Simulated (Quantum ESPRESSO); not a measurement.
# TePb (Fm-3m): modes at Γ and the response to a field, part 4 of 4

Aim: the zone-centre modes of TePb (Fm-3m).

Quantum ESPRESSO 7.5; DFT PBE, scalar-relativistic, plane waves, PseudoDojo norm-conserving pseudopotentials.

So far. Step 6 (Modes with the sum rule): The rule moves no optical mode by more than 0.1 cm⁻¹. Step 8 (Modes along a direction of q (1 0 0)): The field moves one mode, from 24 to 106 cm⁻¹; the others stay.

**12. Linear response at Γ, volume × 0.97**

It starts from a fresh copy of the ground state of step 11.

The input, ph.in:

```
phonons
&inputph
   prefix = 'x'
   outdir = './tmp'
   fildyn = 's.dyn'
   tr2_ph = 1.0d-18
   epsil = .true.
/
0.000000000000 0.000000000000 0.000000000000
```

Launch:

```console
$ OMP_NUM_THREADS=1 mpirun -n 4 ph.x -nk 4 -in ph.in > ph.out
```

Output:

```text
[banners, grids, parts of the stress and lines that vanish by symmetry left out]
[banner, memory and clock lines left out]
Program PHONON v.7.5

[...]
Exchange-correlation= PBE
                           (   1   4   3   4   0   0   0)
[...]
kinetic-energy cut-off    =      90.0000  Ry
     charge density cut-off    =     360.0000  Ry
     convergence threshold     =      1.0E-18
[...]
Exchange-correlation= PBE
                           (   1   4   3   4   0   0   0)
[...]
q = (   0.0000000   0.0000000   0.0000000 )
     49 Sym.Ops. (with q -> -q+G )
     G cutoff = 1377.0292  (  53497 G-vectors)     FFT grid: ( 54, 54, 54)
     number of k points=    29
[...]
Mode symmetry, O_h (m-3m)  point group:
[...]
Dielectric constant
[...]
iter #   2   av.it.:  14.6
      thresh= 3.364E-05 alpha_mix =  0.700 |ddv_scf|^2 =  3.595E-08
```

Run time: 73 s. Hardware: 4 MPI ranks of Arm Neoverse V2, shared host.

The run was cut off at its time limit.

**13. Ground state, volume × 1.03**

The input, scf.in:

```
&control
   calculation = 'scf'
   prefix = 'x'
   outdir = './tmp'
   pseudo_dir = './pseudo'
   tprnfor = .true.
   tstress = .true.
/
&system
   ibrav = 2
   celldm(1) = 12.53685748
   nat = 2
   ntyp = 2
   ecutwfc = 90.0
   occupations = 'fixed'
   nbnd = 17
/
&electrons
   conv_thr = 1.0d-12
   mixing_beta = 0.7
   electron_maxstep = 100
/
ATOMIC_SPECIES
 Te    127.6000  Te.upf
 Pb    207.2000  Pb.upf
ATOMIC_POSITIONS crystal
 Te     0.500000000   0.500000000   0.500000000
 Pb     0.000000000   0.000000000   0.000000000
K_POINTS automatic
 8 8 8 0 0 0
```

Launch:

```console
$ OMP_NUM_THREADS=1 mpirun -n 4 pw.x -nk 4 -in scf.in > scf.out
```

Output:

```text
[banners, grids, parts of the stress and lines that vanish by symmetry left out]
[banner, memory and clock lines left out]
Program PWSCF v.7.5

[...]
kinetic-energy cutoff     =      90.0000  Ry
     charge density cutoff     =     360.0000  Ry
     scf convergence threshold =      1.0E-12
[...]
Exchange-correlation= PBE
                           (   1   4   3   4   0   0   0)
[...]
48 Sym. Ops., with inversion, found
[...]
number of k points=    29
[...]
End of self-consistent calculation
[...]
highest occupied, lowest unoccupied level (ev):     7.7896    8.6723
!    total energy              =    -350.54242584 Ry
[...]
convergence has been achieved in  14 iterations
[...]
atom    1 type  1   force =     0.00000000    0.00000000    0.00000000
     atom    2 type  2   force =     0.00000000    0.00000000    0.00000000
     Total force =     0.000000     Total SCF correction =     0.000000
[...]
total   stress  (Ry/bohr**3)                   (kbar)     P=      -10.61
[...]
XML data file, charge density, pseudopotentials, collected wavefunctions
```

Wall time 27 s (4 MPI ranks).

This step gave:

```yaml
volume_per_atom: 36.50 Å³
pressure: -1.061 GPa
gap_on_the_k_mesh: 0.8827 eV
```

**14. Zone-centre response, volume × 1.03**

It starts from a fresh copy of the ground state of step 13.

ph.in is that of step 12.

Launch:

```console
$ OMP_NUM_THREADS=1 mpirun -n 4 ph.x -nk 4 -in ph.in > ph.out
```

Output:

```text
[banners, grids, parts of the stress and lines that vanish by symmetry left out]
[banner, memory and clock lines left out]
Program PHONON v.7.5

[...]
Exchange-correlation= PBE
                           (   1   4   3   4   0   0   0)
[...]
kinetic-energy cut-off    =      90.0000  Ry
     charge density cut-off    =     360.0000  Ry
     convergence threshold     =      1.0E-18
[...]
Exchange-correlation= PBE
                           (   1   4   3   4   0   0   0)
[...]
q = (   0.0000000   0.0000000   0.0000000 )
     49 Sym.Ops. (with q -> -q+G )
     G cutoff = 1433.2440  (  56905 G-vectors)     FFT grid: ( 54, 54, 54)
     number of k points=    29
[...]
Mode symmetry, O_h (m-3m)  point group:
[...]
Dielectric constant
[...]
iter #   2   av.it.:  14.6
      thresh= 3.314E-05 alpha_mix =  0.700 |ddv_scf|^2 =  3.146E-08
```

It took 70 s on 4 MPI ranks.

The run was cut off at its time limit.

**15. Ground state, volume × 1.06**

Edit scf.in of step 13 so:

```diff
@@ -10,3 +10,3 @@
    ibrav = 2
-   celldm(1) = 12.53685748
+   celldm(1) = 12.65741158
    nat = 2
```

Launch:

```console
$ OMP_NUM_THREADS=1 mpirun -n 4 pw.x -nk 4 -in scf.in > scf.out
```

Output:

```text
[banners, grids, parts of the stress and lines that vanish by symmetry left out]
[banner, memory and clock lines left out]
Program PWSCF v.7.5

[...]
kinetic-energy cutoff     =      90.0000  Ry
     charge density cutoff     =     360.0000  Ry
     scf convergence threshold =      1.0E-12
[...]
Exchange-correlation= PBE
                           (   1   4   3   4   0   0   0)
[...]
48 Sym. Ops., with inversion, found
[...]
number of k points=    29
[...]
iteration # 15     ecut=    90.00 Ry     beta= 0.70
     Davidson diagonalization with overlap

[key lines of the parts left out:]
total energy              =    -350.54094117 Ry
```

Run time: 26 s. Hardware: 4 MPI ranks.

The estimated accuracy by cycle runs 7e-01, 4e-01, 3e-03, ..., 1e-10, 7e-11, 7e-11 eV.

The run was cut off at its time limit.

**16. Results**

| Property | Result |
| --- | --- |
| space group after relaxation | Fm-3m |
| volume per atom | 35.4 Å³ |
| gap on the k-mesh | 0.833 eV |
| highest optical zone-centre mode (no LO-TO term) | 24.4 cm⁻¹ |
| highest mode moved by the LO-TO term (probably not converged in the k mesh) | 105.5 cm⁻¹ |
| mean high-frequency dielectric constant (probably not converged in the k mesh) | 26.6 |
| largest Born charge in size (third of the trace) (probably not converged in the k mesh) | 5.66 e |
| mean static dielectric constant (probably not converged in the k mesh) | 497.9 |
| imaginary optical modes at the zone centre (no q mesh in this session) | none |

**Reading.** At the PBE level the optical modes of TePb (Fm-3m) at the zone centre (no LO-TO term) lie at 24 cm⁻¹. Along the directions run, the highest mode that the macroscopic field moves lies at 105 cm⁻¹. Lattice motion raises the mean dielectric constant from 26.65 to 497.9. ε∞, the Born charges and what follows from them are probably not converged in the k mesh. The Lyddane-Sachs-Teller relation holds: (ωLO/ωTO)² is 18.69 and ε₀/ε∞ is 18.68. These are harmonic frequencies at zero temperature: anharmonic shifts and linewidths and thermal expansion are left out. Spin-orbit coupling is left out, which can matter for the heavy elements here.

Comparison with the measured values:

```
                         quantity  measured  PBE PseudoDojo norm-conserving, Quantum ESPRESSO
           lattice constant a (Å)    6.4397                                    6.569 (+2.0 %)
infrared mode, TO at Gamma (cm⁻¹)        18                                      24 (+35.6 %)
```

Measured values from arxiv:1709.02863 (2017) and arxiv:0808.3152 (2008).

How well it matches: The lattice constant a is off by +2.0 %: a clear miss. The infrared mode is off by +35.6 %: a clear miss. The grades are ours: good and fair within 0.7 and 1.5 % for the lattice constant a and 3 and 7 % for the infrared mode. Zero-point motion and thermal expansion (measured at up to 125 K) are not in the computed lattice constants and infrared mode. As a rule both would widen the computed cell, so the excess over experiment is if anything larger than shown. Limits of convergence are named above.

[Host names and launcher messages were left out of these logs when they were recorded.]

[Logs are printed without paths, hosts, clocks, repeated set-up lines and the standing remarks that a program may print on its own settings, such as how far it seeks lower states.]

[Hosts, paths, dates, database ids (printed as entryN), source tags and the programs' standing remarks are cut or masked in the printed files.]
